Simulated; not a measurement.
# BeTe: band edges against volume, part 3 of 4

Aim: follow the gap, extrema and masses of BeTe with volume. The cell was relaxed beforehand at this level; its volume lies 6.0 % under that of the starting entry.

DFT LDA, scalar-relativistic, plane waves, PAW.

So far. Step 4 (Band mesh and path, band mesh 12×12×6, V/V0 1.06): On this path the gap is indirect, 2.20 eV, with the valence top at Γ and the conduction bottom at M. The least direct gap is 2.71 eV. Step 5 (Curvature at the band edges, V/V0 1.06): At V/V0 = 1.06 the gap is 2.20 eV, from Γ to M.

## 8. Effective masses, V/V0 1.03

File input.yaml:

```yaml
crystal:
  lattice:
    - [3.9509754284, 0.0, 0.0]
    - [-1.9754877142, 3.4216450907, 0.0]
    - [0.0, 0.0, 6.5248246965]
  atoms:
    - { symbol: Be, position: [0.6666666667, 0.3333333333, 0.5007033494] }
    - { symbol: Be, position: [0.3333333333, 0.6666666667, 0.0007033494] }
    - { symbol: Te, position: [0.6666666667, 0.3333333333, 0.8742976506] }
    - { symbol: Te, position: [0.3333333333, 0.6666666667, 0.3742976506] }
kpoints:
  mp_grid: { grid: [9, 9, 4] }
hamiltonian:
  xc: lda
scf:
  occupations: { method: gaussian, width: 0.01 }
  n_extra_bands: 10
output:
  eigenvalues: true
  eigenstates:
    kpoints:
      - [0.0, -0.5, 0.0]
      - [0.005030538, -0.502515269, 0.0]
      - [0.0, -0.495643426, 0.0]
      - [0.0, -0.5, 0.008307665]
      - [0.003557128, -0.498698001, 0.0]
      - [0.003557128, -0.504859127, 0.0]
      - [0.003557128, -0.501778564, 0.005874406]
      - [0.003557128, -0.501778564, -0.005874406]
      [... 204 more points cut here ...]
checkpoint:
  read: start.run
  write: ck
  compress: false
  write_wavefunctions: false
  write_every: 100000
```

On the command line:

```bash
> dft run input.yaml --threads 4 --pin off --max-ram 8192MiB --backend cpu --events-out ev --progress --plain --runs-dir out
```

Numbers of over 12 decimals in the logs are rounded to 6 here.

Output:

```text
[...]
Crystal: 4 atoms, lattice volume = 88.208 Å³
Basis set: ecut = 420 eV, 1761 PW (Γ)
Bands: 28, of which v1, the nominal top of the filled ones, is band 18 counted from 1 (17 counted from 0)
Symmetry: 12 space group operations
[...]
k-points: 36 of 324 (time reversal used)
[...]
--- Band table (eV; the first three rows and the last of 36) ---
  k-point 0: bands = [... 14 lower, 6.1631, 7.2197, 7.4169, 7.4169, 10.1927, 10.7771, 10.7771, 10.8685, ... 6 higher]
  k-point 1: bands = [... 14 lower, 6.3073, 6.3073, 7.1762, 7.1762, 10.3098, 11.0274, 11.0274, 11.0592, ... 6 higher]
  k-point 2: bands = [... 14 lower, 6.6975, 6.6975, 6.6975, 6.6975, 10.6391, 10.6391, 11.6290, 11.6290, ... 6 higher]
  k-point 35: bands = [... 14 lower, 3.4217, 3.4217, 5.6623, 5.6623, 10.6726, 10.6726, 12.1666, 12.1666, ... 6 higher]
[key lines of the parts left out:]
SCF converged after 3 iterations
Free energy (F): -13832.272176 eV
Fermi energy:    8.505166 eV
```

Run time: 21 s. Hardware: 4 threads of Arm Neoverse N1, shared host; peak memory 0.49 GiB.

Principal masses from central differences at 0.008 and 0.03 1/Å; none where several bands meet, where no mass tensor could be fitted or where the gap at the point is too small for a parabola. Band extrema:

```tsv
band	point	k1	k2	k3	valleys in the zone	degeneracy	E - E_VBM (eV)	direct gap there (eV)	m1 (m_e)	m2 (m_e)	m3 (m_e)	DOS mass of one valley (m_e)	conductivity mass (m_e)	non-parabolicity (1/eV)
conduction	M	0	-0.5	0	3	1	2.151	3.393	0.145	1.34	1.52	0.665	0.361	-
conduction	K	0.3333	0.3333	0	2	1	2.18	5.162	0.269	0.457	0.457	0.383	0.371	-
conduction	Γ	0	0	0	1	1	2.776	2.776	0.193	0.193	1.86	0.411	0.276	-
valence	Γ	0	0	0	1	2	0	2.776	-	-	-	-	-	-
```

At V/V0 = 1.03 the gap is 2.15 eV, from Γ to M, against 2.20 eV (Γ to M) at 1.06.

## 9. Another volume, V/V0 0.97

The next volume of the series.

The cell differs from the one that the last finished run ended in (a 3.951 → 3.872 Å, b 3.951 → 3.872 Å, c 6.525 → 6.398 Å).

File input.yaml:

```yaml
crystal:
  lattice:
    - [3.8719775447, 0.0, 0.0]
    - [-1.9359887724, 3.3532309166, 0.0]
    - [0.0, 0.0, 6.3980312213]
  atoms:
    - { symbol: Be, position: [0.6666666667, 0.3333333333, 0.5008167207] }
    - { symbol: Be, position: [0.3333333333, 0.6666666667, 0.0008167207] }
    - { symbol: Te, position: [0.6666666667, 0.3333333333, 0.8741842793] }
    - { symbol: Te, position: [0.3333333333, 0.6666666667, 0.3741842793] }
kpoints:
  mp_grid: { grid: [9, 9, 4] }
hamiltonian:
  xc: lda
scf:
  occupations: { method: gaussian, width: 0.02 }
output:
  forces: true
  stress: true
  eigenvalues: true
relax:
  adjacent_minimum: "off"
  f_tol: 0.001
  max_steps: 60
  cell: { stress_tol: 0.02, fix: [volume] }
```

Output:

```text
[...]
Crystal: 4 atoms, lattice volume = 83.070 Å³
Basis set: ecut = 420 eV, 1665 PW (Γ)
Bands: 22, of which v1, the nominal top of the filled ones, is band 18 counted from 1 (17 counted from 0)
Symmetry: 12 space group operations
[...]
k-points: 36 of 324 (time reversal used)
[...]
--- Relaxed structure (3 steps of the walk, 2 accepted, 1 SCFs on fresh bases) ---
[...]
cell:  # Å, volume = 83.0697 Å³
    - [3.871149, 2.886133847148803e-11, 0]
    - [-1.935574, 3.352513, 0]
    - [0.0, 0, 6.400772]
  atoms:
    - { symbol: Be, position: [0.666667, 0.333333, 0.500942] }
    - { symbol: Be, position: [0.333333, 0.666667, 0.000942007] }
    - { symbol: Te, position: [0.666667, 0.333333, 0.874059] }
    - { symbol: Te, position: [0.333333, 0.666667, 0.374059] }
[key lines of the parts left out:]
SCF converged after 5 iterations
Free energy (F): -13832.270625 eV
Fermi energy:    9.244459 eV
P = ⅓ Tr σ = 2.0567 GPa (20.567 kbar)
```

Wall time 12 s (4 threads); peak memory 0.37 GiB.

Little changed from the start: no atom moved by 0.005 Å and no cell edge by 0.1 %.

## 10. Bands over the whole zone, band mesh 12×12×8, V/V0 0.97

File input.yaml:

```yaml
crystal:
  lattice:
    - [3.8711485474, 0.0, 0.0]
    - [-1.9355742737, 3.3525129839, 0.0]
    - [0.0, 0.0, 6.4007717611]
  atoms:
    - { symbol: Be, position: [0.6666666667, 0.3333333333, 0.5009420073] }
    - { symbol: Be, position: [0.3333333333, 0.6666666667, 0.0009420073] }
    - { symbol: Te, position: [0.6666666667, 0.3333333333, 0.8740589927] }
    - { symbol: Te, position: [0.3333333333, 0.6666666667, 0.3740589927] }
kpoints:
  mp_grid: { grid: [9, 9, 4] }
  band_path:
    path:
      - [[0.0, 0.0, 0.0], [0.5, 0.0, 0.0], [0.33333333, 0.33333333, 0.0], [0.0, 0.0, 0.0], [0.0, 0.0, 0.5], [0.5, 0.0, 0.5], [0.33333333, 0.33333333, 0.5], [0.0, 0.0, 0.5]]
      - [[0.5, 0.0, 0.5], [0.5, 0.0, 0.0]]
      - [[0.33333333, 0.33333333, 0.5], [0.33333333, 0.33333333, 0.0]]
    npoints: 8
hamiltonian:
  xc: lda
scf:
  occupations: { method: gaussian, width: 0.01 }
  n_extra_bands: 10
output:
  eigenvalues: true
  boltztrap: { nscf_kmesh: [12, 12, 8] }
checkpoint:
  read: start.run
  write: ck
  compress: false
  write_wavefunctions: false
  write_every: 100000
```

Output:

```text
[...]
Crystal: 4 atoms, lattice volume = 83.070 Å³
Basis set: ecut = 420 eV, 1653 PW (Γ)
Bands: 28, of which v1, the nominal top of the filled ones, is band 18 counted from 1 (17 counted from 0)
Symmetry: 12 space group operations
[...]
k-points: 36 of 324 (time reversal used)
[...]
--- Band table (eV; the first three rows and the last of 36) ---
  k-point 0: bands = [... 14 lower, 6.9021, 8.0338, 8.2760, 8.2760, 11.1951, 11.5497, 11.5497, 11.7573, ... 6 higher]
  k-point 1: bands = [... 14 lower, 7.0577, 7.0577, 8.0071, 8.0071, 11.3054, 11.8198, 11.8198, 11.9670, ... 6 higher]
  k-point 2: bands = [... 14 lower, 7.4811, 7.4811, 7.4811, 7.4811, 11.6122, 11.6122, 12.4599, 12.4599, ... 6 higher]
  k-point 35: bands = [... 14 lower, 3.9171, 3.9171, 6.3471, 6.3471, 11.5477, 11.5477, 12.9359, 12.9359, ... 6 higher]
[key lines of the parts left out:]
SCF converged after 3 iterations
Free energy (F): -13832.270625 eV
Fermi energy:    9.244458 eV
```

It took 13 s on 4 threads; peak memory 0.39 GiB.

Electronic bands along the path, in eV, zero at the Fermi level of the run; v1 is the highest filled band, c1 the lowest empty one:

```tsv
point	v4	v3	v2	v1	c1	c2	c3	c4
Γ	-2.34	-1.21	-0.97	-0.97	1.95	2.31	2.31	2.51
halfway	-3.74	-3.31	-2.10	-1.74	1.56	3.14	3.32	3.33
M	-5.18	-3.96	-3.66	-2.33	1.07	2.82	3.24	3.49
halfway	-5.07	-4.75	-3.77	-3.32	1.62	2.68	4.42	4.76
K	-5.65	-4.30	-4.30	-4.23	0.97	5.18	5.18	5.77
halfway	-4.54	-3.52	-2.43	-2.31	2.44	2.81	3.42	3.68
Γ	-2.34	-1.21	-0.97	-0.97	1.95	2.31	2.31	2.51
halfway	-2.19	-2.19	-1.24	-1.24	2.06	2.58	2.58	2.72
A	-1.76	-1.76	-1.76	-1.76	2.37	2.37	3.21	3.21
halfway	-3.57	-3.57	-2.66	-2.66	1.95	1.95	3.88	3.88
L	-3.30	-3.30	-3.29	-3.29	1.39	1.39	2.38	2.38
halfway	-4.44	-4.44	-3.01	-3.01	2.04	2.04	3.40	3.40
H	-5.33	-5.33	-2.90	-2.90	2.30	2.30	3.69	3.69
halfway	-3.63	-3.63	-3.20	-3.20	2.83	2.83	3.54	3.54
A	-1.76	-1.76	-1.76	-1.76	2.37	2.37	3.21	3.21
jump to L	-3.30	-3.30	-3.29	-3.29	1.39	1.39	2.38	2.38
halfway	-4.46	-3.78	-3.17	-2.66	1.24	1.62	3.01	3.87
M	-5.18	-3.96	-3.66	-2.33	1.07	2.82	3.24	3.49
jump to H	-5.33	-5.33	-2.90	-2.90	2.30	2.30	3.69	3.69
halfway	-5.86	-4.62	-3.56	-3.56	1.77	3.42	3.42	5.71
K	-5.65	-4.30	-4.30	-4.23	0.97	5.18	5.18	5.77
```

On this path the gap is indirect, 1.94 eV, with the valence top at Γ and the conduction bottom at K. The least direct gap is 2.92 eV.

## 11. Effective masses, V/V0 0.97

input.yaml, the sections that differ from step 10:

```yaml
kpoints:
  mp_grid: { grid: [9, 9, 4] }
output:
  eigenvalues: true
  eigenstates:
    kpoints:
      - [0.333333333, 0.333333333, 0.0]
      - [0.338262233, 0.330868884, 0.0]
      - [0.333333333, 0.337601885, 0.0]
      - [0.333333333, 0.333333333, 0.008149716]
      - [0.336818592, 0.334609026, 0.0]
      - [0.336818592, 0.328572382, 0.0]
      - [0.336818592, 0.331590704, 0.005762719]
      - [0.336818592, 0.331590704, -0.005762719]
      [... 204 more points cut here ...]
# crystal, hamiltonian, scf, checkpoint: as in step 10
```

Output:

```text
[...]
Crystal: 4 atoms, lattice volume = 83.070 Å³
Basis set: ecut = 420 eV, 1653 PW (Γ)
Bands: 28, of which v1, the nominal top of the filled ones, is band 18 counted from 1 (17 counted from 0)
Symmetry: 12 space group operations
[...]
k-points: 36 of 324 (time reversal used)
[...]
--- Band table (eV; the first three rows and the last of 36) ---
  k-point 0: bands = [... 14 lower, 6.9021, 8.0338, 8.2760, 8.2760, 11.1951, 11.5497, 11.5497, 11.7573, ... 6 higher]
  k-point 1: bands = [... 14 lower, 7.0577, 7.0577, 8.0071, 8.0071, 11.3054, 11.8198, 11.8198, 11.9670, ... 6 higher]
  k-point 2: bands = [... 14 lower, 7.4811, 7.4811, 7.4811, 7.4811, 11.6122, 11.6122, 12.4599, 12.4599, ... 6 higher]
  k-point 35: bands = [... 14 lower, 3.9171, 3.9171, 6.3471, 6.3471, 11.5477, 11.5477, 12.9359, 12.9359, ... 6 higher]
[key lines of the parts left out:]
SCF converged after 3 iterations
Free energy (F): -13832.270625 eV
Fermi energy:    9.244458 eV
```

It took 19 s on 4 threads; peak memory 0.48 GiB.

Principal masses from central differences at 0.008 and 0.03 1/Å; none where several bands meet, where no mass tensor could be fitted or where the gap at the point is too small for a parabola. Band extrema:

```tsv
band	point	k1	k2	k3	valleys in the zone	degeneracy	E - E_VBM (eV)	direct gap there (eV)	m1 (m_e)	m2 (m_e)	m3 (m_e)	DOS mass of one valley (m_e)	conductivity mass (m_e)	non-parabolicity (1/eV)
conduction	K	0.3333	0.3333	0	2	1	1.937	5.201	0.261	0.44	0.44	0.37	0.358	-
conduction	M	0	-0.5	0	3	1	2.041	3.404	0.141	1.34	1.44	0.65	0.353	-
conduction	Γ	0	0	0	1	1	2.919	2.919	0.197	0.197	2.05	0.43	0.282	-
valence	Γ	0	0	0	1	2	0	2.919	-	-	-	-	-	-
```

At V/V0 = 0.97 the gap is 1.94 eV, from Γ to K, against 2.15 eV (Γ to M) at 1.03.

## 12. Another volume, V/V0 0.94

The next volume of the series.

The cell differs from the one that the last finished run ended in (a 3.871 → 3.832 Å, b 3.871 → 3.832 Å, c 6.401 → 6.331 Å).

File input.yaml:

```yaml
crystal:
  lattice:
    - [3.831641512, 0.0, 0.0]
    - [-1.915820756, 3.3182988876, 0.0]
    - [0.0, 0.0, 6.3313802158]
  atoms:
    - { symbol: Be, position: [0.6666666667, 0.3333333333, 0.5008167207] }
    - { symbol: Be, position: [0.3333333333, 0.6666666667, 0.0008167207] }
    - { symbol: Te, position: [0.6666666667, 0.3333333333, 0.8741842793] }
    - { symbol: Te, position: [0.3333333333, 0.6666666667, 0.3741842793] }
kpoints:
  mp_grid: { grid: [9, 9, 4] }
hamiltonian:
  xc: lda
scf:
  occupations: { method: gaussian, width: 0.02 }
output:
  forces: true
  stress: true
  eigenvalues: true
relax:
  adjacent_minimum: "off"
  f_tol: 0.001
  max_steps: 60
  cell: { stress_tol: 0.02, fix: [volume] }
```

Output:

```text
[...]
Crystal: 4 atoms, lattice volume = 80.501 Å³
Basis set: ecut = 420 eV, 1581 PW (Γ)
Bands: 22, of which v1, the nominal top of the filled ones, is band 18 counted from 1 (17 counted from 0)
Symmetry: 12 space group operations
[...]
k-points: 36 of 324 (time reversal used)
[...]
--- Relaxed structure (5 steps of the walk, 4 accepted, 1 SCFs on fresh bases) ---
[...]
cell:  # Å, volume = 80.5005 Å³
    - [3.829783, 0.0, 0]
    - [-1.914892, 3.316690, 0]
    - [0, 0.0, 6.337525]
  atoms:
    - { symbol: Be, position: [0.666667, 0.333333, 0.501066] }
    - { symbol: Be, position: [0.333333, 0.666667, 0.00106637] }
    - { symbol: Te, position: [0.666667, 0.333333, 0.873935] }
    - { symbol: Te, position: [0.333333, 0.666667, 0.373935] }
[key lines of the parts left out:]
SCF converged after 4 iterations
Free energy (F): -13832.218971 eV
Fermi energy:    9.648006 eV
P = ⅓ Tr σ = 4.4466 GPa (44.466 kbar)
```

The job ended after 18 s (4 threads; peak memory 0.36 GiB; 66 s of CPU time).

Little changed from the start: no atom moved by 0.005 Å and no cell edge by 0.1 %.

## 13. Band mesh and path, band mesh 12×12×8, V/V0 0.94

File input.yaml:

```yaml
crystal:
  lattice:
    - [3.8297834233, 0.0, 0.0]
    - [-1.9148917116, 3.3166897355, 0.0]
    - [0.0, 0.0, 6.3375252736]
  atoms:
    - { symbol: Be, position: [0.6666666667, 0.3333333333, 0.5010663704] }
    - { symbol: Be, position: [0.3333333333, 0.6666666667, 0.0010663704] }
    - { symbol: Te, position: [0.6666666667, 0.3333333333, 0.8739346296] }
    - { symbol: Te, position: [0.3333333333, 0.6666666667, 0.3739346296] }
kpoints:
  mp_grid: { grid: [9, 9, 4] }
  band_path:
    path:
      - [[0.0, 0.0, 0.0], [0.5, 0.0, 0.0], [0.33333333, 0.33333333, 0.0], [0.0, 0.0, 0.0], [0.0, 0.0, 0.5], [0.5, 0.0, 0.5], [0.33333333, 0.33333333, 0.5], [0.0, 0.0, 0.5]]
      - [[0.5, 0.0, 0.5], [0.5, 0.0, 0.0]]
      - [[0.33333333, 0.33333333, 0.5], [0.33333333, 0.33333333, 0.0]]
    npoints: 8
hamiltonian:
  xc: lda
scf:
  occupations: { method: gaussian, width: 0.01 }
  n_extra_bands: 10
output:
  eigenvalues: true
  boltztrap: { nscf_kmesh: [12, 12, 8] }
checkpoint:
  read: start.run
  write: ck
  compress: false
  write_wavefunctions: false
  write_every: 100000
```

Output:

```text
[...]
Crystal: 4 atoms, lattice volume = 80.501 Å³
Basis set: ecut = 420 eV, 1581 PW (Γ)
Bands: 28, of which v1, the nominal top of the filled ones, is band 18 counted from 1 (17 counted from 0)
Symmetry: 12 space group operations
[...]
k-points: 36 of 324 (time reversal used)
[...]
--- Band table (eV; the first three rows and the last of 36) ---
  k-point 0: bands = [... 14 lower, 7.3079, 8.4795, 8.7483, 8.7483, 11.7451, 11.9710, 11.9710, 12.2087, ... 6 higher]
  k-point 1: bands = [... 14 lower, 7.4698, 7.4698, 8.4634, 8.4634, 11.8508, 12.2523, 12.2523, 12.4518, ... 6 higher]
  k-point 2: bands = [... 14 lower, 7.9113, 7.9113, 7.9113, 7.9113, 12.1418, 12.1418, 12.9131, 12.9131, ... 6 higher]
  k-point 35: bands = [... 14 lower, 4.1873, 4.1873, 6.7214, 6.7214, 12.0230, 12.0230, 13.3520, 13.3520, ... 6 higher]
[key lines of the parts left out:]
SCF converged after 3 iterations
Free energy (F): -13832.218971 eV
Fermi energy:    9.648005 eV
```

Wall time 13 s (4 threads); peak memory 0.38 GiB; 51 s of CPU time.

Electronic bands along the path, in eV, zero at the Fermi level of the run; v1 is the highest filled band, c1 the lowest empty one:

```tsv
point	v4	v3	v2	v1	c1	c2	c3	c4
Γ	-2.34	-1.17	-0.90	-0.90	2.10	2.32	2.32	2.56
halfway	-3.75	-3.36	-2.10	-1.71	1.58	3.19	3.37	3.48
M	-5.29	-4.02	-3.73	-2.33	1.08	2.89	3.29	3.52
halfway	-5.15	-4.86	-3.85	-3.36	1.58	2.73	4.58	4.88
K	-5.73	-4.39	-4.39	-4.32	0.90	5.33	5.33	5.97
halfway	-4.61	-3.55	-2.44	-2.32	2.46	2.85	3.51	3.77
Γ	-2.34	-1.17	-0.90	-0.90	2.10	2.32	2.32	2.56
halfway	-2.18	-2.18	-1.19	-1.19	2.20	2.60	2.60	2.80
A	-1.74	-1.74	-1.74	-1.74	2.49	2.49	3.27	3.27
halfway	-3.63	-3.63	-2.68	-2.68	1.99	1.99	3.97	3.97
L	-3.34	-3.34	-3.33	-3.33	1.42	1.42	2.41	2.41
halfway	-4.53	-4.53	-3.04	-3.04	2.09	2.09	3.46	3.46
H	-5.46	-5.46	-2.93	-2.93	2.38	2.38	3.70	3.70
halfway	-3.69	-3.69	-3.24	-3.24	2.90	2.90	3.62	3.62
A	-1.74	-1.74	-1.74	-1.74	2.49	2.49	3.27	3.27
jump to L	-3.34	-3.34	-3.33	-3.33	1.42	1.42	2.41	2.41
halfway	-4.53	-3.84	-3.22	-2.68	1.24	1.67	3.04	3.96
M	-5.29	-4.02	-3.73	-2.33	1.08	2.89	3.29	3.52
jump to H	-5.46	-5.46	-2.93	-2.93	2.38	2.38	3.70	3.70
halfway	-6.01	-4.73	-3.62	-3.62	1.73	3.53	3.53	5.87
K	-5.73	-4.39	-4.39	-4.32	0.90	5.33	5.33	5.97
```

The path shows an indirect gap of 1.80 eV (valence top at Γ, conduction bottom at K). The least direct gap is 3.00 eV.

## 14. Effective masses, V/V0 0.94

input.yaml, the sections that differ from step 13:

```yaml
kpoints:
  mp_grid: { grid: [9, 9, 4] }
output:
  eigenvalues: true
  eigenstates:
    kpoints:
      - [0.333333333, 0.333333333, 0.0]
      - [0.338209565, 0.330895217, 0.0]
      - [0.333333333, 0.337556274, 0.0]
      - [0.333333333, 0.333333333, 0.008069188]
      - [0.33678135, 0.334595395, 0.0]
      - [0.33678135, 0.328623255, 0.0]
      - [0.33678135, 0.331609325, 0.005705777]
      - [0.33678135, 0.331609325, -0.005705777]
      [... 151 more points cut here ...]
# crystal, hamiltonian, scf, checkpoint: as in step 13
```

Output:

```text
[...]
Crystal: 4 atoms, lattice volume = 80.501 Å³
Basis set: ecut = 420 eV, 1581 PW (Γ)
Bands: 28, of which v1, the nominal top of the filled ones, is band 18 counted from 1 (17 counted from 0)
Symmetry: 12 space group operations
[...]
k-points: 36 of 324 (time reversal used)
[...]
--- Band table (eV; the first three rows and the last of 36) ---
  k-point 0: bands = [... 14 lower, 7.3079, 8.4795, 8.7483, 8.7483, 11.7451, 11.9710, 11.9710, 12.2087, ... 6 higher]
  k-point 1: bands = [... 14 lower, 7.4698, 7.4698, 8.4634, 8.4634, 11.8508, 12.2523, 12.2523, 12.4518, ... 6 higher]
  k-point 2: bands = [... 14 lower, 7.9113, 7.9113, 7.9113, 7.9113, 12.1418, 12.1418, 12.9131, 12.9131, ... 6 higher]
  k-point 35: bands = [... 14 lower, 4.1873, 4.1873, 6.7214, 6.7214, 12.0230, 12.0230, 13.3520, 13.3520, ... 6 higher]
[key lines of the parts left out:]
SCF converged after 3 iterations
Free energy (F): -13832.218971 eV
Fermi energy:    9.648005 eV
```

Elapsed: 16 s, on 4 threads; peak memory 0.43 GiB.

Principal masses from central differences at 0.008 and 0.03 1/Å; none where several bands meet, where no mass tensor could be fitted or where the gap at the point is too small for a parabola. Band extrema:

```tsv
band	point	k1	k2	k3	valleys in the zone	degeneracy	E - E_VBM (eV)	direct gap there (eV)	m1 (m_e)	m2 (m_e)	m3 (m_e)	DOS mass of one valley (m_e)	conductivity mass (m_e)	non-parabolicity (1/eV)
conduction	K	0.3333	0.3333	0	2	1	1.799	5.222	0.257	0.432	0.432	0.363	0.352	-
conduction	M	0	-0.5	0	3	1	1.978	3.409	0.14	1.35	1.42	0.644	0.349	-
valence	Γ	0	0	0	1	2	0	2.997	-	-	-	-	-	-
```

At V/V0 = 0.94 the gap is 1.80 eV, from Γ to K, against 1.94 eV (Γ to K) at 0.97.

## 15. Another volume, V/V0 0.9

The next volume of the series.

The cell differs from the one that the last finished run ended in (a 3.830 → 3.777 Å, b 3.830 → 3.777 Å, c 6.338 → 6.240 Å).

File input.yaml:

```yaml
crystal:
  lattice:
    - [3.7765023131, 0.0, 0.0]
    - [-1.8882511566, 3.2705469406, 0.0]
    - [0.0, 0.0, 6.240268552]
  atoms:
    - { symbol: Be, position: [0.6666666667, 0.3333333333, 0.5008167207] }
    - { symbol: Be, position: [0.3333333333, 0.6666666667, 0.0008167207] }
    - { symbol: Te, position: [0.6666666667, 0.3333333333, 0.8741842793] }
    - { symbol: Te, position: [0.3333333333, 0.6666666667, 0.3741842793] }
kpoints:
  mp_grid: { grid: [9, 9, 4] }
hamiltonian:
  xc: lda
scf:
  occupations: { method: gaussian, width: 0.02 }
output:
  forces: true
  stress: true
  eigenvalues: true
relax:
  adjacent_minimum: "off"
  f_tol: 0.001
  max_steps: 60
  cell: { stress_tol: 0.02, fix: [volume] }
```

Output:

```text
[...]
Crystal: 4 atoms, lattice volume = 77.075 Å³
Basis set: ecut = 420 eV, 1521 PW (Γ)
Bands: 22, of which v1, the nominal top of the filled ones, is band 18 counted from 1 (17 counted from 0)
Symmetry: 12 space group operations
[...]
k-points: 36 of 324 (time reversal used)
[...]
cell:  # Å, volume = 77.0750 Å³
    - [3.773178, 2.88420789465874e-11, 0]
    - [-1.886589, 3.267668, 0]
    - [0, -1.01727858258139e-19, 6.251269]
  atoms:
    - { symbol: Be, position: [0.666667, 0.333333, 0.501266] }
    - { symbol: Be, position: [0.333333, 0.666667, 0.00126592] }
    - { symbol: Te, position: [0.666667, 0.333333, 0.873735] }
    - { symbol: Te, position: [0.333333, 0.666667, 0.373735] }
[key lines of the parts left out:]
SCF converged after 5 iterations
Free energy (F): -13832.084568 eV
Fermi energy:    10.227135 eV
P = ⅓ Tr σ = 8.2527 GPa (82.527 kbar)
```

The job ended after 14 s (4 threads; peak memory 0.36 GiB).

[end of part 3 of 4]

[Launcher and loader lines and one remark on files are left out of these logs.]

[Logs are printed without paths, hosts, clocks, repeated set-up lines and the standing remarks that a program may print on its own settings, such as how far it seeks lower states.]

[Hosts, paths, dates, database ids (printed as entryN), source tags and the programs' standing remarks are cut or masked in the printed files.]
